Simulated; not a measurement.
# TmH2 (Fm-3m): phonons and vibrational spectra, part 2 of 2

Aim: the vibrations of TmH2 (Fm-3m), their spectra, and whether the structure is stable.

DFT PBEsol, scalar-relativistic, plane waves, PAW.

So far. Step 5 (The orders compared): The start carried on is the antiferromagnetic, q = (0.5, 0.5, 0.5) one. Step 7 (Tight relaxation): The largest force component left is 0.10 meV/Å and the pressure is -0.001 GPa, within the tolerances set. The cell now holds 11.38 Å³/atom.

In doubt: a part-filled 4f shell, where there is one, can sit in one of many states, so energies may not be the lowest and differences between runs may mislead; derivatives with an open 4f shell can jump between states, which bears on forces and vibrations.

## (8) Modes at Γ

The zone centre comes first: it holds the modes that light can see, as far as symmetry allows. No field response is asked, since the mesh shows no gap.

Contents of input.yaml:

```yaml
crystal:
  lattice:
    - [2.5745606973, 0.0, -2.5745606973]
    - [2.5745606973, -2.5745606973, 0.0]
    - [-2.5761964094, -5.1507571066, -2.5761964094]
  atoms:
    - { symbol: Tm, position: [0.5, 0.0, 0.5], spin: -1.54 }
    - { symbol: Tm, position: [0.0, 0.0, 0.0], spin: 1.54 }
    - { symbol: H, position: [0.3750658914, 0.2498682173, 0.1251976741] }
    - { symbol: H, position: [0.8750656856, 0.2498686288, 0.6251970568] }
    - { symbol: H, position: [0.1249343144, 0.7501313712, 0.3748029432] }
    - { symbol: H, position: [0.6249341086, 0.7501317827, 0.8748023259] }
kpoints:
  mp_grid: { grid: [12, 12, 12] }
hamiltonian:
  xc: pbesol
scf:
  occupations: { method: gaussian, width: 0.15 }
output:
  eigenvalues: true
  populations: true
magnetization:
  spin_polarized: true
phonons:
  method: dfpt
```

Run with:

```
> dft run input.yaml --threads 8 --pin off --max-ram 14336MiB --backend cpu --events-out ev --progress --plain --runs-dir out
```

Numbers of over 12 decimals in the logs are rounded to 6 here.

What it wrote:

```text
[...]
Crystal: 6 atoms, lattice volume = 68.293 Å³
Basis set: ecut = 420 eV, 1297 PW (Γ), exchange–correlation on 90×90×90 points (8 copies of the dense FFT grid, shifted against one another)
Bands: 33, of which v1, the nominal top of the filled ones, is band 25 counted from 1 (24 counted from 0)
Symmetry: 12 space group operations
[...]
k-points: 189 of 1728
[...]
Starting moments: Σ|m| = 3.08 μB on 2 of 6 sites
[...]
SCF 1 converged in 19 iterations: F = -25657.612025 eV  dr2 = 7.72e-8
[...]
a single point of the input's cell can leave the moments in the input for a lower state (scf.lower_state_search): this run first made a single point of its cell. This run's own SCFs start from the density of the state that the single point found, with the moments in the input. The single point stayed on the moments in the input.
k-points: 476 of 1728 (irreducible under 2 space group operations, time reversal used)
[...]
Stability of the state it starts from, as read at its close in the collinear treatment: not read negative (Ritz values of 1 − χ₀K, real part plus size of imaginary part, from 0.30 to 0.37, by its mixing steps under the symmetry group of the SCF that read it); its run was given moments
[...]
SCF iter   1: F=—  HF=-25657.612025 eV  |F-HF|=—  |Δ(HF+E_count)|=         —  Δρ=6.33e-7 (↑6.03e-7 ↓6.33e-7)  dr2=1.15e-9  dr2_m=3.08e-12  M=-0.000 μB ∫|m|=2.866 μB  β_m=0.65  ethr=3.71e-8  ⟨swp⟩=5.5  Hψ=261257  notcnv=0
eigensolver tolerance schedule: the retry pair's looser diagonalisation over-reported the residual by 16097.23 of it (diagonalisation noise at 0.24 of the residual, at the tolerance the schedule requests for it); recorded, not acted on — ethr = c·dr2/N_el stays at c = 1.0e-1
[...]
SCF iter   2: F=—  HF=-25657.612025 eV  |F-HF|=—  |Δ(HF+E_count)|=   3.69e-8  Δρ=5.53e-7 (↑5.53e-7 ↓4.71e-7)  dr2=6.92e-10  dr2_m=1.80e-11  M=-0.000 μB ∫|m|=2.866 μB  β_m=0.34  ethr=2.31e-12  ⟨swp⟩=4.8  Hψ=105315  notcnv=0
[...]
SCF iter  14: F=-25657.612025 eV  HF=-25657.612025 eV  |F-HF|=3.64e-12  |Δ(HF+E_count)|=    0.00e0  Δρ=4.31e-8 (↑2.06e-8 ↓4.31e-8)  dr2=1.39e-12  dr2_m=3.39e-13  M=-0.000 μB ∫|m|=2.866 μB  ethr=1.00e-12  ⟨swp⟩=4.6  Hψ=142358  notcnv=0
SCF 2 converged in 14 iterations: F = -25657.612025 eV  dr2 = 1.39e-12
DFPT response loops at Γ: preconditioner auto → Kerker (q_TF=auto, 2.590 Å⁻¹) (partly filled bands, converged f_vac=0.000); β = 1.00, the filter's whole step (`scf.mixing.beta` (0.30) is not read by the response loops under this deck's `scf.mixing.preconditioner`; to damp them name `kerker` or `kerker_dos`, under which they read `scf.mixing.beta`, and type it under 1.00, their step now; both keys bind the ground state too); Broyden in place of MSR1
SCF converged after 14 iterations
Magnetization: -0.0000 μB (25.0000 up, 25.0000 down)
Absolute magnetization: 2.8605 μB (∫|ρ↑−ρ↓|, with the PAW one-centre terms)
[...]
Per-site moments (μB) at R_I (Å): [(-1.399578, 0.919678), (1.399577, 0.919679), (0.00165972, 0.919678), (-0.00165976, 0.919679), (-0.00165976, 0.919679), (0.00165972, 0.919678)]
Free energy (F): -25657.612025 eV
[...]
Internal energy: -25657.433532 eV  (E = F + TS)
E sigma→0 (E₀):  -25657.522779 eV
Entropy (-TS):   -0.178493 eV (-29.749 meV/atom)
Fermi energy:    11.085128 eV
[...]
--- Band table (eV; the first three rows and the last of 952) ---
  k-point 0 ↑: bands = [... 21 lower, 10.7091, 10.9006, 10.9538, 10.9538, 12.2135, 13.4599, 13.4599, 13.4678, ... 4 higher]
  k-point 1 ↑: bands = [... 21 lower, 10.7091, 10.8995, 10.9531, 10.9531, 12.0407, 13.4826, 13.4826, 13.5671, ... 4 higher]
  k-point 2 ↑: bands = [... 21 lower, 10.7091, 10.8969, 10.9515, 10.9515, 11.7586, 13.5456, 13.5456, 13.6231, ... 4 higher]
  k-point 475 ↓: bands = [... 21 lower, 10.5913, 10.6594, 10.9445, 10.9983, 11.0738, 11.1549, 13.5250, 13.5308, ... 4 higher]
--- Phonons (Γ-DFPT): 4 representative perturbations + reference, on 476 of 1728 k-points (Σ response iterations 16) ---
  k mesh reduced under 2 symmetry operations, with k and −k counted as one. Each operation leaves every solved perturbation unchanged. A smaller set is not used because it would not reduce the number of displacements times k-points to solve
  ASR residual: 5.045e-5 → 0.000e0 eV/Å²; symmetrization residual: 3.956e-7 eV/Å²
  ASR residual per site (eV/Å²): 2.64e-5 5.04e-5 3.74e-7 2.67e-7 2.67e-7 3.74e-7
  Γ frequencies (cm⁻¹): 0.00 0.00 0.00 76.44 76.44 124.42 898.67 899.06 899.06 942.67 942.67 989.87 1004.06 1027.31 1027.31 1091.08 1091.08 1093.47
  non-analytic LO–TO correction: not included (Born effective charges unavailable; polar crystals: no LO–TO splitting at Γ)
--- Löwdin populations: 6 sites ---
  site symbol       q [e]    m [muB]
     0     Tm     22.8575    -1.3701
     1     Tm     22.8575     1.3701
     2      H      1.0620     0.0063
     3      H      1.0620    -0.0063
     4      H      1.0620    -0.0063
     5      H      1.0620     0.0063
  spilling = 0.000743 (of n_electrons = 50.000000)
```

The job ended after 3 min (8 threads of Intel Xeon Platinum 8488C (Sapphire Rapids), shared host; peak memory 5.5 GiB).

Reading the cycles: dr2 is the Hartree energy of the density residual (eV), the measure of convergence; HF is the Harris–Foulkes estimate of the energy, which meets the free energy F at convergence.

This step gave:

```
sum-rule residual before enforcement                    : 5.04e-5 eV/Å²
highest optical mode at the zone centre (no LO-TO term) : 1093 cm⁻¹
lowest optical zone-centre mode                         : 76.44 cm⁻¹
```

Patterns of degenerate modes are one choice out of their space. The modes at Γ (shares of kinetic energy by element, %):

| mode | frequency (cm⁻¹) | Tm % | H % |
| --- | --- | --- | --- |
| 1 | 0.0 | 99 | 1 |
| 2 | 0.0 | 99 | 1 |
| 3 | 0.0 | 99 | 1 |
| 4 | 76.4 | 99 | 1 |
| 5 | 76.4 | 99 | 1 |
| 6 | 124.4 | 100 | 0 |
| 7 | 898.7 | 1 | 99 |
| 8 | 899.1 | 1 | 99 |
| 9 | 899.1 | 1 | 99 |
| 10 | 942.7 | 1 | 99 |
| 11 | 942.7 | 1 | 99 |
| 12 | 989.9 | 0 | 100 |
| 13 | 1004.1 | 0 | 100 |
| 14 | 1027.3 | 0 | 100 |
| 15 | 1027.3 | 0 | 100 |
| 16 | 1091.1 | 0 | 100 |
| 17 | 1091.1 | 0 | 100 |
| 18 | 1093.5 | 0 | 100 |

Displacements in mode 4 (76.4 cm⁻¹), the largest set to 1:
```
Tm1  0.00 -1.00  1.00
Tm2  0.00  1.00 -1.00
H3   0.00  0.68 -0.68
H4   0.00 -0.68  0.68
H5   0.00 -0.68  0.68
H6   0.00  0.68 -0.68
```

Displacements in mode 10 (942.7 cm⁻¹), the largest set to 1:
```
Tm1  0.00  0.01 -0.01
Tm2  0.00 -0.01  0.01
H3   0.08  0.92 -1.00
H4  -0.08 -0.92  1.00
H5  -0.08 -0.92  1.00
H6   0.08  0.92 -1.00
```

Before it was imposed, the acoustic sum rule was missed by 5.0e-5 eV/Å². Small misses are needed for a sound result but don't prove that mesh and cutoff are converged. The lowest optical mode is real, 76.4 cm⁻¹.

## (9) Response at finite wavevector

The mesh has a single point along some directions, so zone-edge points there are not solved. Linear response on a 1×1×2 q mesh gives force constants as far as a supercell of that size would.

Changes to input.yaml since step 8:

```diff
@@ -25 +25,9 @@
   method: dfpt
+  qmesh: [1, 1, 2]
+  temperatures: { t_max: 1000, t_step: 50 }
+  qpath:
+    path:
+      - [[0.0, 0.0, 0.0], [0.0, 0.0, -1.0], [0.50015872, 0.25007936, -1.0]]
+      - [[0.74992064, 0.49984128, -0.25007936], [0.5, 0.0, -0.5], [0.0, 0.0, 0.0], [0.74992064, 0.37496032, 0.0]]
+      - [[0.62503968, 0.37496032, -0.62503968], [0.5, 0.5, -0.5], [0.0, 0.0, 0.0]]
+    npoints: 10
```

What it wrote:

```text
[...]
Crystal: 6 atoms, lattice volume = 68.293 Å³
Basis set: ecut = 420 eV, 1297 PW (Γ), exchange–correlation on 90×90×90 points (8 copies of the dense FFT grid, shifted against one another)
Bands: 33, of which v1, the nominal top of the filled ones, is band 25 counted from 1 (24 counted from 0)
Symmetry: 12 space group operations
[...]
k-points: 189 of 1728
[...]
Starting moments: Σ|m| = 3.08 μB on 2 of 6 sites
[...]
SCF 1 converged in 19 iterations: F = -25657.612025 eV  dr2 = 7.72e-8
[...]
SCF iter  13: F=-25657.612025 eV  HF=-25657.612025 eV  |F-HF|=1.46e-11  |Δ(HF+E_count)|=  7.28e-12  Δρ=1.08e-7 (↑1.08e-7 ↓6.08e-8)  dr2=9.55e-12  dr2_m=2.35e-12  M=0.000 μB ∫|m|=2.866 μB  ethr=1.00e-12  ⟨swp⟩=5.4  Hψ=64550  notcnv=0
SCF 2 converged in 13 iterations: F = -25657.612025 eV  dr2 = 9.55e-12
phonons: the bands overlap, so this run is a metal and interpolates without the dipole-dipole term. If the crystal is really an insulator or semiconductor, its LO-TO splitting is missing
NSCF: frozen V_eff on 189 k-points
[...]
WARN: eigensolver did not converge in 2 slots of this pass, the one above among them; of largest residual over every band (σ=↓ k=5): 1 band(s) unlocked (lowest unlocked band 32, counted from 0; max residual 8.26e-6 eV among the unlocked bands, 8.26e-6 eV over every band); of lowest unlocked band (σ=↓ k=5): band 32
[...]
DFPT response loops at q = (0, 0, 0) (fractional): preconditioner auto → Kerker (q_TF=auto, 2.590 Å⁻¹) (partly filled bands, converged f_vac=0.000); β = 1.00, the filter's whole step (`scf.mixing.beta` (0.30) is not read by the response loops under this deck's `scf.mixing.preconditioner`; to damp them name `kerker` or `kerker_dos`, under which they read `scf.mixing.beta`, and type it under 1.00, their step now; both keys bind the ground state too); Broyden in place of MSR1
[...]
SCF converged after 13 iterations
Magnetization: 0.0000 μB (25.0000 up, 25.0000 down)
Absolute magnetization: 2.8605 μB (∫|ρ↑−ρ↓|, with the PAW one-centre terms)
[...]
Per-site moments (μB) at R_I (Å): [(-1.399577, 0.919678), (1.399577, 0.919679), (0.00165972, 0.919678), (-0.00165976, 0.919679), (-0.00165976, 0.919679), (0.00165972, 0.919678)]
Free energy (F): -25657.612025 eV
[...]
Internal energy: -25657.433532 eV  (E = F + TS)
E sigma→0 (E₀):  -25657.522779 eV
Entropy (-TS):   -0.178493 eV (-29.749 meV/atom)
Fermi energy:    11.085128 eV
[...]
--- Band table (eV; the first three rows and the last of 378) ---
  k-point 0 ↑: bands = [... 21 lower, 10.7091, 10.9006, 10.9538, 10.9538, 12.2135, 13.4599, 13.4599, 13.4678, ... 4 higher]
  k-point 1 ↑: bands = [... 21 lower, 10.7091, 10.8995, 10.9531, 10.9531, 12.0407, 13.4826, 13.4826, 13.5671, ... 4 higher]
  k-point 2 ↑: bands = [... 21 lower, 10.7091, 10.8969, 10.9515, 10.9515, 11.7586, 13.5456, 13.5456, 13.6231, ... 4 higher]
  k-point 188 ↓: bands = [... 21 lower, 10.6099, 10.8872, 10.9009, 11.0433, 11.1454, 11.3586, 11.3777, 14.6638, ... 4 higher]
--- Phonons (Γ-DFPT): 4 representative perturbations + reference (Σ response iterations 16) ---
  ASR residual: 1.312e-4 → 0.000e0 eV/Å²; symmetrization residual: 7.736e-8 eV/Å²
  ASR residual per site (eV/Å²): 1.31e-4 7.05e-5 8.55e-7 6.74e-7 6.74e-7 8.55e-7
[...]
--- Phonons (arbitrary-q DFPT): 2 irreducible q on the 1×1×2 mesh ---
  q = [0.0000, 0.0000, 0.0000] (star 1, of the zone-centre solve; hermiticity 2.27e-8, symmetrization 2.55e-11): 0.00 0.00 0.00 76.44 76.44 124.42 898.67 899.06 899.06 942.67 942.67 989.87 1004.06 1027.31 1027.31 1091.08 1091.08 1093.47
  q = [0.0000, 0.0000, -0.5000] (star 1, 4 solved perturbations on 476 of 1728 k-point pairs; hermiticity 5.72e-8, symmetrization 1.12e-9): 55.52 55.52 55.52 55.52 92.41 92.41 908.28 908.28 908.29 908.29 945.63 945.63 1043.34 1043.34 1064.13 1064.13 1064.14 1064.14
  sum rule: each row above includes the acoustic sum rule's correction from the zone centre's row sums; it moved no ω² by more than (0.49 cm⁻¹)²
  mesh force constants: q→R imaginary residual 0.00e0; ASR residual 1.312e-4 → 0.000e0 eV/Å²; symmetrization residual 6.217e-15 eV/Å²
  interpolated dispersion: 73 rows × 18 modes
  density of states and harmonic sums: on the 20×21×12 q-mesh, interpolated from the force constants of a 1×1×2 supercell (no non-analytic term)
  largest difference from the sums on the solved wave vectors: F 1.95e-1 eV, S 3.24e-4 and C_V 1.29e-4 eV/K
  zero-point energy: 0.770723 eV/cell   skipped modes (ω ≤ 0): 3   left out of the sums: 3.31e-5 of the cell's modes: C_V's classical limit lies that fraction below 3 k_B per atom; for a crystal, a wire or a layer, F and S can be off by more, and a phonons.interpolated_qmesh denser along its periods is the remedy for the sampling
--- Löwdin populations: 6 sites ---
  site symbol       q [e]    m [muB]
     0     Tm     22.8575    -1.3701
     1     Tm     22.8575     1.3701
     2      H      1.0620     0.0063
     3      H      1.0620    -0.0063
     4      H      1.0620    -0.0063
     5      H      1.0620     0.0063
  spilling = 0.000743 (of n_electrons = 50.000000)
```

Run time: 5.6 min. Hardware: 8 threads; peak memory 5.8 GiB.

Numbers from this step:

| Property | Result |
| --- | --- |
| sum-rule residual before enforcement | 1.31e-4 eV/Å² |
| lowest mode on the q mesh (acoustic modes at Γ apart) | 55.52 cm⁻¹ |
| highest frequency at a solved wavevector (no LO-TO term at Γ) | 1093 cm⁻¹ |

Frequencies (cm⁻¹) solved at each irreducible wavevector; negative means imaginary. Frequencies by wavevector, by row:

| q in reciprocal lattice units | star | mode 1 | mode 2 | mode 3 | mode 4 | mode 16 | mode 17 | mode 18 |
| --- | --- | --- | --- | --- | --- | --- | --- | --- |
| 0 0 0 | 1 | 0 | 0 | 0 | 76.4 | 1091 | 1091 | 1094 |
| 0 0 -0.5 | 1 | 55.5 | 55.5 | 55.5 | 55.5 | 1064 | 1064 | 1064 |

Symmetry leaves 2 wavevectors to solve. The lowest mode among them, the acoustic zeros apart, lies at q = (0, 0, -0.5) and is real, 55.5 cm⁻¹.

## (10) Summary of results

```json
{
 "space group after relaxation (within 0.01 Å)": "Fm-3m",
 "volume per atom": "11.4 Å³",
 "electronic character": "no gap on this mesh",
 "highest optical mode at the zone centre (no LO-TO term)": "1093 cm⁻¹",
 "lowest optical zone-centre mode": "76.4 cm⁻¹",
 "lowest mode on the q mesh (acoustic modes at Γ apart)": "55.5 cm⁻¹",
 "imaginary modes on the 1×1×2 q mesh": "none",
 "net magnetic moment of the cell as run": "-5.1e-7 μB"
}
```

What this shows: The structure is a minimum as far as tested: no mode is imaginary at the 2 irreducible wavevectors of the 1×1×2 mesh, and the softest away from the acoustic zeros lies at 56 cm⁻¹. The optical modes at Γ span 76 to 1093 cm⁻¹. The highest mode in this list at Γ, 1093.5 cm⁻¹, is mostly motion of H (100 % of the kinetic energy). The q mesh is too sparse to interpolate, so only the solved wavevectors are given. The magnetic order is imposed (antiferromagnetic, q = (0.5, 0.5, 0.5), in the reciprocal basis of the primitive cell) and the runs use its cell of 6 atoms, a multiple of the chemical cell, so that Γ here also holds zone-boundary modes of the chemical cell; it can lower the symmetry of the database entry. The magnetic state is the one that the run reached from its starting moments; a lower one was not ruled out. With no gap, or one that is small against the smearing, the frequencies hang on the k mesh and the smearing, most of all near Kohn anomalies. The 4f shell is treated without a U, so valence and screening may be off. Spin-orbit coupling is left out, which can matter for the heavy elements here. A phonon run warned that its eigensolver left some bands unconverged in a pass. These are harmonic frequencies at zero temperature: anharmonic shifts, linewidths and thermal expansion are left out.

[Logs are printed without paths, hosts, clocks, repeated set-up lines and the standing remarks that a program may print on its own settings, such as how far it seeks lower states.]

[Hosts, paths, dates, database ids (printed as entryN), source tags and the programs' standing remarks are cut or masked in the printed files.]
